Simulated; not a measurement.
**MgTe: second-harmonic generation and kin**

How strongly does MgTe double the frequency of light?

Program: an electronic-structure code. Level of theory: DFT, PBE, plane-wave PAW, default files, scalar-relativistic, independent-particle optical response without local fields. Results are calculated unless marked as measured.

This is a report of a sequence of runs, with most program output left out.

### Step 1. Set-up

It takes space group P6_3mc (No. 186, hexagonal). The conventional cell has a = 4.520 Å, b = 4.520 Å, c = 7.330 Å, α = 90.00°, β = 90.00°, γ = 120.00°. Nearest to Te lie 4 Mg at 2.74 to 2.82 Å. Mg has 4 Te at 2.74 to 2.82 Å nearest. Farther neighbours and most contacts between anions are not listed.

### Step 2. Ground state and bands

First the ground state: is it a metal or has it a gap?

This step: DFT, PBE, plane-wave PAW, default files, scalar-relativistic, ground state.

input.yaml

```yaml
crystal:
  lattice:
    - [4.52, 0.0, 0.0]
    - [-2.26, 3.9144348251, 0.0]
    - [0.0, 0.0, 7.33]
  atoms:
    - { symbol: Te, position: [0.6666666667, 0.3333333333, 0.885] }
    - { symbol: Te, position: [0.3333333333, 0.6666666667, 0.385] }
    - { symbol: Mg, position: [0.6666666667, 0.3333333333, 0.5] }
    - { symbol: Mg, position: [0.3333333333, 0.6666666667, 0.0] }
kpoints:
  mp_grid: { grid: [6, 6, 3] }
  band_path:
    path:
      - [[0.0, 0.0, 0.0], [0.5, 0.0, 0.0], [0.33333333, 0.33333333, 0.0], [0.0, 0.0, 0.0], [0.0, 0.0, 0.5], [0.5, 0.0, 0.5], [0.33333333, 0.33333333, 0.5], [0.0, 0.0, 0.5]]
      - [[0.5, 0.0, 0.5], [0.5, 0.0, 0.0]]
      - [[0.33333333, 0.33333333, 0.0], [0.33333333, 0.33333333, 0.5]]
    npoints: 6
scf:
  occupations: { method: fermi_dirac, width: 0.05 }
  n_extra_bands: 8
hamiltonian:
  xc: pbe
  pseudopotentials: { kind: paw }
output:
  forces: true
  stress: true
  populations: true
  write_bands: true
  write_density: true
  write_potential: true
  elf: true
  volumetric_format: npy
```

Started as:

```
$ dft run input.yaml --threads 4 --pin off --max-ram 8192MiB --backend cpu --events-out ev --progress --plain --runs-dir out
```

Wall time 3.4 s (4 threads of AMD EPYC 7R13 (Zen 3), shared host); peak memory 0.55 GiB; 13 s of CPU time.

This step gave:

| Property | Result |
| --- | --- |
| free energy | -17810.9768 eV |
| Fermi energy | 6.110 eV |
| gap by band count | 2.561 eV |
| electrons | 52 |
| symmetry operations | 12 |
| pressure | 2.414 GPa |
| gap on the k-mesh | 2.561 eV |
| volume | 129.7 Å³ |
| gap on the path | 2.561 eV |
| least direct gap on the path | 2.561 eV |

There is a gap, 2.56 eV on the path. The cell is left with a pressure of 2.4 GPa and forces up to 0.23 eV/Å, as it stands unrelaxed at this level.

### Step 3. Spectrum

With the density converged, the vertical transitions are summed over the zone.

This step: DFT, PBE, plane-wave PAW, default files, scalar-relativistic, independent-particle optical response without local fields.

input.yaml, the sections that differ from step 2:

```yaml
kpoints:
  mp_grid: { grid: [6, 6, 3] }
scf:
  occupations: { method: fixed }
output:
  optics:
    e_range: [0, 20]
    de: 0.05
    sigma: 0.1
    nscf_kmesh: { grid: [9, 9, 4] }
    bands: { spectra_wanted_up_to: 20 }
# crystal, hamiltonian: as in step 2
```

Elapsed: 64 s, on 4 threads; peak memory 1.5 GiB.

Numbers from this step:

```
electronic dielectric constant ε∞, mean over x, y and z (by symmetry where fewer were run)                                                          : 6.075
absorption onset, first axis (α over 10⁴ cm⁻¹, or the direct gap if that lies higher)                                                               : 2.743 eV
main peak of Im epsilon, first axis                                                                                                                 : 4.566 eV
centre of weight of the strongest loss peak in the window                                                                                           : 14.13 eV
photocurrent from vertical transitions in a film 500 nm thick on a perfect mirror (two passes), AM1.5G, no front reflection, all carriers collected : 3.778 mA/cm²
least direct gap on the mesh                                                                                                                        : 2.561 eV
bands summed                                                                                                                                        : 85
spectra valid up to                                                                                                                                 : 28.59 eV
program's estimate of the k-sum error in Im epsilon                                                                                                 : 0.11 %
electrons in the f-sum                                                                                                                              : 28.68
```

The Im ε has structure finer than the step of the table below, so its rows give means over 1 eV, whole bins alone (the curve runs from 0 to 20 eV). Peaks (eV: height): E ∥ x or y 4.5: 21.4; E ∥ z 4.5: 19.0, 5.2: 13.2.

Table of Im ε by photon energy; means over each step:

```csv
photon energy (eV),E ∥ x or y,E ∥ z
1,0,0
2,0,0.00199
3,0.586,0.858
4,7.67,10.2
5,13.2,11.7
6,8.73,8.15
7,5.30,5.00
8,2.73,2.70
9,1.45,1.35
10,0.869,0.906
11,0.531,0.623
12,0.428,0.458
13,0.458,0.371
14,0.343,0.328
15,0.341,0.338
16,0.257,0.252
17,0.196,0.216
18,0.157,0.169
19,0.130,0.132
```

### Step 4. Second-order susceptibility

The static χ(2) follows from first-order wave functions by the 2n+1 theorem, local fields included.

This step: DFT, PBE, plane-wave PAW, default files, scalar-relativistic, static second-order response by perturbation theory.

input.yaml: that of step 3 with these lines changed.

```diff
@@ -17,8 +17,3 @@
   pseudopotentials: { kind: paw }
-output:
-  optics:
-    e_range: [0, 20]
-    de: 0.05
-    sigma: 0.1
-    nscf_kmesh: { grid: [9, 9, 4] }
-    bands: { spectra_wanted_up_to: 20 }
+dielectric:
+  raman: true
```

Elapsed: 5.1 min, on 4 threads; peak memory 2.3 GiB.

This step gave:

| Item | Value |
| --- | --- |
| largest chi(2) component at low energy | 24.14 pm/V |

Static second-order susceptibility; symmetry ties some of these components together. Chi2, by row:

```
component  χ(2) (pm/V)  d (pm/V)
      xxz        -12.5     -6.25
      yyz        -12.5     -6.25
      zzz        24.14     12.07
```

### Step 5. Summary of results

```json
{"gap on the path": "2.56 eV", "least direct gap on the path": "2.56 eV", "electronic dielectric constant ε∞, mean over x, y and z (by symmetry where fewer were run) (independent particles)": "6.08", "absorption onset, first axis (α over 10⁴ cm⁻¹, or the direct gap if that lies higher)": "2.74 eV", "main peak of Im epsilon, first axis": "4.57 eV", "centre of weight of the strongest loss peak in the window, first axis": "14.1 eV", "photocurrent from vertical transitions in a film 500 nm thick on a perfect mirror (two passes), AM1.5G, no front reflection, all carriers collected": "3.78 mA/cm²", "largest chi(2) component at low energy (second-order susceptibility)": "24.1 pm/V"}
```

What this shows: The largest component at low energy is 24.1 pm/V. In the base spectrum excitons and phonon-assisted transitions are missing, and so are local fields; PBE gaps are as a rule too small, which pulls the onset down and ε∞ up. In the base run ε includes the program's bounded estimate of what the bands above those summed add. Spin-orbit coupling is left out although heavy atoms are present.

[Logs are printed without paths, hosts, clocks, repeated set-up lines and the standing remarks that a program may print on its own settings, such as how far it seeks lower states.]

[Hosts, paths, dates, database ids (printed as entryN), source tags and the programs' standing remarks are cut or masked in the printed files.]
